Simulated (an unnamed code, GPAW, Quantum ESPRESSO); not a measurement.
# Angle-resolved view of monolayer T-MnCl2, part 4 of 8

Wanted: the bands by layer, the work function or ionisation potential, and valence spectra of monolayer T-MnCl2.

unnamed code, Quantum ESPRESSO 7.5 and GPAW 26.7.0; DFT, PBEsol, plane-wave PAW, default files, scalar-relativistic (the session's first sound run).

So far, gap on the k-mesh (eV): step 3 (relaxing the atoms, PBEsol) 1.43; step 4 (layer-resolved bands, DOS and potential, PBEsol) 1.43; step 5 (Quantum ESPRESSO: self-consistent run) 1.47.

## Step 7: Projected DOS and spectra

Level of this step: DFT, PBEsol, plane waves, ultrasoft GBRV pseudopotentials, scalar-relativistic (Quantum ESPRESSO).

projwfc.x splits the states by atom and shell, which the spectra need, since each shell has its own cross section.

projwfc.in

```
&projwfc
  prefix = 'pes'
  outdir = './tmp'
  filpdos = 'pes'
  ngauss = 0
  degauss = 0.00882
  DeltaE = 0.05
  Emin = -31.79
  Emax = 10.21
/
```

On the command line:

```bash
$ OMP_NUM_THREADS=1 mpirun -n 4 projwfc.x -in projwfc.in > projwfc.out
```

The log of the run:

```text
[banner, memory and clock lines left out]
Program PROJWFC v.7.5 starts

          URL

     ./tmp/pes.save/

     IMPORTANT: XC functional enforced from input :
     Exchange-correlation= PBESOL
                           (   1   4  10   8   0   0   0)
     Any further DFT definition will be discarded
     Please, verify this is what you really want

     Check: negative core charge=   -0.000013

     negative rho (up, down):  1.449E-02 1.469E-02

     Gaussian broadening (read from input): ngauss,degauss=   0    0.008820

     Calling projwave ....
     one sub-group per band group will be used

     linear algebra parallelized on   4 procs

  Problem Sizes
  natomwfc =           21
  nx       =           11
  nbnd     =           24
  nkstot   =           38
  npwx     =         1462
  nkb      =           54

     Atomic states used for projection
     (read from pseudopotential files):

     state #   1: atom   1 (Cl ), wfc  1 (l=0 m= 1)
     state #   2: atom   1 (Cl ), wfc  2 (l=1 m= 1)
     state #   3: atom   1 (Cl ), wfc  2 (l=1 m= 2)
     state #   4: atom   1 (Cl ), wfc  2 (l=1 m= 3)
     state #   5: atom   2 (Mn ), wfc  1 (l=0 m= 1)
     state #   6: atom   2 (Mn ), wfc  2 (l=1 m= 1)
     state #   7: atom   2 (Mn ), wfc  2 (l=1 m= 2)
     state #   8: atom   2 (Mn ), wfc  2 (l=1 m= 3)
     state #   9: atom   2 (Mn ), wfc  3 (l=0 m= 1)
     state #  10: atom   2 (Mn ), wfc  4 (l=2 m= 1)
     state #  11: atom   2 (Mn ), wfc  4 (l=2 m= 2)
     state #  12: atom   2 (Mn ), wfc  4 (l=2 m= 3)
     state #  13: atom   2 (Mn ), wfc  4 (l=2 m= 4)
     state #  14: atom   2 (Mn ), wfc  4 (l=2 m= 5)
     state #  15: atom   2 (Mn ), wfc  5 (l=1 m= 1)
     state #  16: atom   2 (Mn ), wfc  5 (l=1 m= 2)
     state #  17: atom   2 (Mn ), wfc  5 (l=1 m= 3)
     state #  18: atom   3 (Cl ), wfc  1 (l=0 m= 1)
     state #  19: atom   3 (Cl ), wfc  2 (l=1 m= 1)
     state #  20: atom   3 (Cl ), wfc  2 (l=1 m= 2)
     state #  21: atom   3 (Cl ), wfc  2 (l=1 m= 3)

 k =   0.0000000000  0.0000000000  0.0000000000
==== e(   1) =   -83.08731 eV ====
     psi = 0.995*[#   5]+0.002*[#   2]+0.002*[#  19]+0.001*[#   9]
    |psi|^2 = 1.000
==== e(   2) =   -51.95963 eV ====
     psi = 0.999*[#   6]
    |psi|^2 = 1.000
==== e(   3) =   -51.95242 eV ====
     psi = 0.498*[#   7]+0.498*[#   8]+0.001*[#  16]+0.001*[#  17]
    |psi|^2 = 1.000
==== e(   4) =   -51.95242 eV ====
     psi = 0.498*[#   7]+0.498*[#   8]+0.001*[#  16]+0.001*[#  17]
    |psi|^2 = 1.000
==== e(   5) =   -18.16872 eV ====
     psi = 0.374*[#   1]+0.374*[#  18]+0.244*[#   9]+0.003*[#   2]+0.003*[#  19]
          +0.002*[#   5]
    |psi|^2 = 1.000
==== e(   6) =   -17.45355 eV ====
     psi = 0.386*[#   1]+0.386*[#  18]+0.227*[#  15]
    |psi|^2 = 0.999
==== e(   7) =    -7.69198 eV ====
     psi = 0.348*[#   2]+0.348*[#  19]+0.156*[#  10]+0.081*[#   9]+0.030*[#   1]
          +0.030*[#  18]+0.003*[#   5]
    |psi|^2 = 0.995
==== e(   8) =    -6.55776 eV ====
     psi = 0.176*[#  13]+0.176*[#  14]+0.123*[#   3]+0.123*[#   4]+0.123*[#  20]
          +0.123*[#  21]+0.076*[#  11]+0.076*[#  12]
    |psi|^2 = 0.994
==== e(   9) =    -6.55776 eV ====
     psi = 0.176*[#  13]+0.176*[#  14]+0.123*[#   3]+0.123*[#   4]+0.123*[#  20]
          +0.123*[#  21]+0.076*[#  11]+0.076*[#  12]
    |psi|^2 = 0.994
==== e(  10) =    -4.98486 eV ====
     psi = 0.494*[#   2]+0.494*[#  19]+0.009*[#  15]
    |psi|^2 = 0.997
==== e(  11) =    -4.56279 eV ====
     psi = 0.242*[#   3]+0.242*[#   4]+0.242*[#  20]+0.242*[#  21]+0.015*[#  16]
          +0.015*[#  17]
    |psi|^2 = 0.998
==== e(  12) =    -4.56279 eV ====
     psi = 0.242*[#   3]+0.242*[#   4]+0.242*[#  20]+0.242*[#  21]+0.015*[#  16]
          +0.015*[#  17]
    |psi|^2 = 0.998
==== e(  13) =    -4.50123 eV ====
     psi = 0.327*[#  11]+0.327*[#  12]+0.169*[#  13]+0.169*[#  14]
    |psi|^2 = 0.994
==== e(  14) =    -4.50123 eV ====
     psi = 0.327*[#  11]+0.327*[#  12]+0.169*[#  13]+0.169*[#  14]
    |psi|^2 = 0.994
==== e(  15) =    -4.04587 eV ====
     psi = 0.836*[#  10]+0.057*[#   2]+0.057*[#  19]+0.032*[#   9]+0.007*[#   1]
          +0.007*[#  18]
    |psi|^2 = 0.996
==== e(  16) =    -2.29762 eV ====
     psi = 0.153*[#  13]+0.153*[#  14]+0.126*[#   3]+0.126*[#   4]+0.126*[#  20]
          +0.126*[#  21]+0.094*[#  11]+0.094*[#  12]
    |psi|^2 = 0.997
[...]
psi = 0.153*[#  13]+0.153*[#  14]+0.126*[#   3]+0.126*[#   4]+0.126*[#  20]
          +0.126*[#  21]+0.094*[#  11]+0.094*[#  12]
[...]
psi = 0.575*[#   9]+0.079*[#   1]+0.079*[#  18]+0.076*[#   2]+0.076*[#  19]
          +0.002*[#  10]
[...]
psi = 0.671*[#  15]+0.100*[#   1]+0.100*[#  18]+0.005*[#   2]+0.005*[#  19]

[...]
psi = 0.023*[#   9]+0.003*[#   1]+0.003*[#  18]+0.003*[#   2]+0.003*[#  19]

[...]
psi = 0.001*[#  15]
[...]
psi = 0.028*[#   9]+0.004*[#   1]+0.004*[#  18]+0.004*[#   2]+0.004*[#  19]
          +0.002*[#  10]
[...]
psi = 0.031*[#  15]+0.003*[#   1]+0.003*[#  18]
[...]
psi = 0.383*[#  16]+0.383*[#  17]+0.006*[#   3]+0.006*[#   4]+0.006*[#  20]
          +0.006*[#  21]+0.001*[#   7]+0.001*[#   8]
[...]
k =   0.0000000000  0.0962250449  0.0000000000
[...]
psi = 0.991*[#   5]+0.002*[#  16]+0.002*[#  17]+0.002*[#   2]+0.002*[#  19]

[...]
psi = 0.999*[#   6]
[...]
psi = 0.499*[#   7]+0.499*[#   8]
[...]
psi = 0.498*[#   7]+0.498*[#   8]+0.001*[#  16]+0.001*[#  17]
[...]
psi = 0.371*[#   1]+0.371*[#  18]+0.215*[#   9]+0.018*[#  16]+0.018*[#  17]
          +0.003*[#   2]+0.003*[#  19]+0.002*[#   5]
[...]
psi = 0.390*[#   1]+0.390*[#  18]+0.216*[#  15]
[...]
+0.031*[#  18]+0.003*[#   5]+0.002*[#  16]+0.002*[#  17]
[...]
+0.119*[#  21]+0.065*[#  11]+0.065*[#  12]+0.021*[#   2]+0.021*[#  19]
          +0.011*[#  15]+0.001*[#  16]+0.001*[#  17]
[...]
+0.124*[#  21]+0.080*[#  11]+0.080*[#  12]+0.001*[#  16]+0.001*[#  17]

[...]
+0.087*[#  12]+0.055*[#  10]+0.025*[#  13]+0.025*[#  14]+0.023*[#   9]
          +0.007*[#   2]+0.007*[#  16]+0.007*[#  17]+0.007*[#  19]+0.003*[#   1]
          +0.003*[#  18]
[...]
+0.015*[#  21]+0.003*[#  13]+0.003*[#  14]+0.003*[#  15]+0.002*[#  10]

[...]
+0.138*[#  12]+0.059*[#  13]+0.059*[#  14]+0.011*[#  16]+0.011*[#  17]

[...]
psi = 0.498*[#   7]+0.498*[#   8]+0.001*[#  16]+0.001*[#  17]
[...]
k =   0.0833333333  0.2405626121  0.0000000000
[...]
psi = 0.998*[#   6]
[...]
psi = 0.499*[#   7]+0.499*[#   8]
[...]
psi = 0.498*[#   7]+0.498*[#   8]+0.001*[#  16]+0.001*[#  17]
[...]
k =   0.0833333333  0.3367876570  0.0000000000
[...]
psi = 0.498*[#   7]+0.498*[#   8]
[...]
k =   0.0833333333  0.4330127019  0.0000000000
[...]
psi = 0.990*[#   5]+0.003*[#  16]+0.003*[#  17]+0.001*[#   9]
[...]
psi = 0.498*[#   7]+0.498*[#   8]
[...]
k =   0.0833333333  0.5292377467  0.0000000000
[...]
psi = 0.498*[#   7]+0.498*[#   8]
[...]
k =   0.1666666667  0.2886751346  0.0000000000
[...]
psi = 0.998*[#   6]
[...]
psi = 0.499*[#   7]+0.499*[#   8]
[...]
psi = 0.498*[#   7]+0.498*[#   8]
[...]
k =   0.1666666667  0.3849001794  0.0000000000
[...]
psi = 0.988*[#   5]+0.004*[#  16]+0.004*[#  17]+0.001*[#   9]
[...]
psi = 0.498*[#   7]+0.498*[#   8]
[...]
k =   0.1666666667  0.4811252243  0.0000000000
[...]
psi = 0.992*[#   5]+0.001*[#  16]+0.001*[#  17]+0.001*[#   9]
[...]
psi = 0.498*[#   7]+0.498*[#   8]
[...]
psi = 0.012*[#   9]+0.010*[#  15]+0.001*[#  16]+0.001*[#  17]
[...]
k =   0.1666666667  0.5773502691  0.0000000000
[...]
psi = 0.996*[#   6]
[...]
psi = 0.499*[#   7]+0.499*[#   8]
[...]
k =   0.2500000000  0.4330127019  0.0000000000
[...]
psi = 0.991*[#   5]+0.002*[#  16]+0.002*[#  17]+0.001*[#   9]
[...]
psi = 0.499*[#   7]+0.499*[#   8]
[...]
psi = 0.995*[#   6]+0.001*[#   7]+0.001*[#   8]
[...]
psi = 0.498*[#   7]+0.498*[#   8]+0.002*[#   6]
[...]
psi = 0.019*[#   9]
[...]
k =   0.2500000000  0.5292377467  0.0000000000
[...]
psi = 0.498*[#   7]+0.498*[#   8]
[...]
psi = 0.993*[#   6]+0.002*[#   7]+0.002*[#   8]
[...]
psi = 0.497*[#   7]+0.497*[#   8]+0.003*[#   6]
[...]
psi = 0.238*[#  16]+0.23
[... cut ...]
   0.71543 eV ====
[...]
psi = 0.019*[#  15]+0.002*[#   1]+0.002*[#  18]
[...]
k =   0.0000000000  0.1924500897  0.0000000000
[...]
psi = 0.499*[#   7]+0.499*[#   8]
[...]
psi = 0.499*[#   7]+0.499*[#   8]
[...]
psi = 0.998*[#   6]
[...]
+0.003*[#  14]
[...]
+0.001*[#  19]
[...]
k =   0.0000000000  0.2886751346  0.0000000000
[...]
psi = 0.985*[#   5]+0.006*[#  16]+0.006*[#  17]
[...]
psi = 0.499*[#   7]+0.499*[#   8]
[...]
psi = 0.499*[#   7]+0.499*[#   8]
[...]
psi = 0.998*[#   6]
[...]
+0.002*[#  13]+0.002*[#  14]+0.002*[#  16]+0.002*[#  17]
[...]
+0.025*[#  12]+0.017*[#  16]+0.017*[#  17]
[...]
+0.002*[#  18]+0.001*[#  11]+0.001*[#  12]
[...]
+0.003*[#  20]+0.003*[#  21]+0.002*[#   1]+0.002*[#  18]
[...]
+0.006*[#   4]+0.006*[#  20]+0.006*[#  21]
[...]
+0.006*[#  21]
[...]
+0.003*[#  17]
[...]
+0.041*[#   4]+0.041*[#  20]+0.041*[#  21]
[...]
+0.002*[#  19]+0.001*[#   5]
[...]
+0.007*[#  21]+0.007*[#  15]
[...]
+0.004*[#  10]+0.002*[#   5]+0.002*[#  13]+0.002*[#  14]
[...]
+0.005*[#   2]+0.005*[#  19]
[...]
+0.002*[#   1]+0.002*[#  11]+0.002*[#  12]+0.002*[#  18]
[...]
+0.002*[#  10]
[...]
k =   0.0000000000  0.3849001794  0.0000000000
[...]
psi = 0.988*[#   5]+0.004*[#  16]+0.004*[#  17]
[...]
psi = 0.498*[#   7]+0.498*[#   8]
[...]
psi = 0.499*[#   7]+0.499*[#   8]
[...]
psi = 0.998*[#   6]
[...]
+0.001*[#   5]
[...]
+0.003*[#  16]+0.003*[#  17]
[...]
+0.004*[#  12]
[...]
+0.002*[#   9]+0.002*[#  18]
[...]
+0.031*[#  12]+0.021*[#  16]+0.021*[#  17]
[...]
+0.005*[#  12]+0.003*[#   1]+0.003*[#  18]+0.001*[#  10]
[...]
+0.002*[#  20]+0.002*[#  21]+0.002*[#   1]+0.002*[#  18]
[...]
+0.004*[#   4]+0.004*[#  20]+0.004*[#  21]
[...]
+0.004*[#  21]+0.003*[#   9]
[...]
+0.003*[#  17]
[...]
+0.041*[#   4]+0.041*[#  20]+0.041*[#  21]
[...]
+0.004*[#   5]+0.002*[#  10]+0.002*[#   2]+0.002*[#  19]
[...]
+0.002*[#  14]+0.001*[#  10]
[...]
psi = 0.034*[#  15]+0.010*[#   9]+0.004*[#  16]+0.004*[#  17]+0.004*[#   1]
[...]
+0.001*[#   3]+0.001*[#   4]+0.001*[#  20]+0.001*[#  21]
[...]
psi = 0.025*[#  16]+0.025*[#  17]+0.022*[#   9]+0.004*[#  13]+0.004*[#  14]
[...]
psi = 0.056*[#  15]+0.003*[#   1]+0.003*[#  18]+0.002*[#   3]+0.002*[#   4]
          +0.002*[#  20]+0.002*[#  21]+0.001*[#  11]+0.001*[#  12]+0.001*[#  10]

[...]
psi = 0.027*[#  15]+0.010*[#  13]+0.010*[#  14]+0.004*[#   9]+0.003*[#   3]
          +0.003*[#   4]+0.003*[#  20]+0.003*[#  21]+0.003*[#  16]+0.003*[#  17]
          +0.002*[#  10]+0.001*[#  11]+0.001*[#  12]+0.001*[#   1]+0.001*[#  18]

[...]
psi = 0.109*[#  15]+0.056*[#   9]+0.019*[#  16]+0.019*[#  17]+0.011*[#  11]
          +0.011*[#  12]+0.009*[#   3]+0.009*[#   4]+0.009*[#  20]+0.009*[#  21]
          +0.003*[#  10]+0.002*[#   2]+0.002*[#  19]+0.002*[#   1]+0.002*[#  18]
          +0.002*[#  13]+0.002*[#  14]
    |psi|^2 = 0.275

 k =   0.0000000000  0.4811252243  0.0000000000
==== e(   1) =   -78.07441 eV ====
     psi = 0.992*[#   5]+0.001*[#  16]+0.001*[#  17]
    |psi|^2 = 1.000
==== e(   2) =   -47.06656 eV ====
     psi = 0.497*[#   7]+0.497*[#   8]+0.001*[#  16]+0.001*[#  17]
    |psi|^2 = 1.000
==== e(   3) =   -47.05721 eV ====
     psi = 0.498*[#   7]+0.498*[#   8]
    |psi|^2 = 1.000
==== e(   4) =   -47.05035 eV ====
     psi = 0.997*[#   6]
    |psi|^2 = 1.000
==== e(   5) =   -17.27647 eV ====
     psi = 0.399*[#   1]+0.399*[#  18]+0.084*[#  16]+0.084*[#  17]+0.022*[#   9]
          +0.004*[#  15]+0.001*[#  11]+0.001*[#  12]
    |psi|^2 = 1.000
==== e(   6) =   -17.09813 eV ====
     psi = 0.456*[#   1]+0.456*[#  18]+0.032*[#  15]+0.010*[#   9]+0.009*[#  16]
          +0.009*[#  17]+0.008*[#  11]+0.008*[#  12]+0.005*[#  13]+0.005*[#  14]

    |psi|^2 = 1.000
==== e(   7) =    -7.47214 eV ====
     psi = 0.175*[#   3]+0.175*[#   4]+0.175*[#  20]+0.175*[#  21]+0.158*[#   9]
          +0.039*[#   2]+0.039*[#  19]+0.011*[#  13]+0.011*[#  14]+0.009*[#  11]
          +0.009*[#  12]+0.007*[#   1]+0.007*[#  18]+0.002*[#   5]+0.002*[#  15]

    |psi|^2 = 0.995
==== e(   8) =    -6.89650 eV ====
     psi = 0.146*[#   3]+0.146*[#   4]+
```

Numbers from this step:

| Item | Value |
| --- | --- |
| gap from the DOS mesh | 1.467 eV |
| share of occupied states in no projected shell | 0.0033 of the occupied states in the window |

Simulated valence spectra by photon energy, shown to 13 eV, since a deeper line would dwarf them at some energies; the 100 % can be that line's tail at the edge; this run's widths, added to any smearing of the DOS itself: Gaussian 0.3 eV, Lorentzian 0.05 eV plus 0.08 an eV of depth. The intensity by binding energy, zero at the valence-band maximum; values in % of the maximum within 13 eV:

| binding energy (eV) | 21.2 eV | 150 eV | 1486.7 eV | 5414.7 eV | 5950 eV |
| --- | --- | --- | --- | --- | --- |
| -1 | 0.951 | 1.05 | 1.36 | 1.82 | 1.89 |
| 0 | 28.0 | 40.4 | 36.6 | 29.9 | 29.7 |
| 1 | 5.17 | 8.38 | 7.31 | 6.38 | 6.41 |
| 2 | 37.9 | 82.1 | 58.1 | 39.2 | 38.5 |
| 3 | 90.3 | 50.8 | 90.1 | 89.6 | 89.5 |
| 4 | 69.7 | 51.8 | 76.0 | 77.5 | 78.0 |
| 5 | 51.5 | 29.8 | 60.3 | 84.3 | 87.5 |
| 6 | 9.38 | 5.67 | 11.8 | 18.6 | 19.6 |
| 7 | 2.11 | 1.44 | 3.32 | 6.20 | 6.57 |
| 8 | 1.03 | 0.809 | 2.34 | 5.42 | 5.81 |
| 9 | 0.623 | 0.599 | 2.29 | 6.23 | 6.72 |
| 10 | 0.422 | 0.546 | 2.75 | 8.26 | 8.95 |
| 11 | 0.306 | 0.611 | 3.87 | 12.3 | 13.4 |
| 12 | - | 0.861 | 6.41 | 21.1 | 22.9 |

Spectra as before, but with a recipe of its own (widths, and in some runs the light), which changes peak heights and what is resolved: Gaussian 0.3 eV, Lorentzian 0.05 eV plus 0.08 times the binding energy, unpolarised light, analyser at 90°, emission 30° from the normal, Fermi edge at 20 K; some photon energies differ too.

(Part 4 of 8 ends here.)

[Logs are printed without paths, hosts, clocks, repeated set-up lines and the standing remarks that a program may print on its own settings, such as how far it seeks lower states.]

[Hosts, paths, dates, database ids (printed as entryN), source tags and the programs' standing remarks are cut or masked in the printed files.]

[Maps of the electrostatic potential energy from the unnamed code leave out the sawtooth potential of an applied field or a dipole correction, so their vacuum need not be flat; work functions include it.]
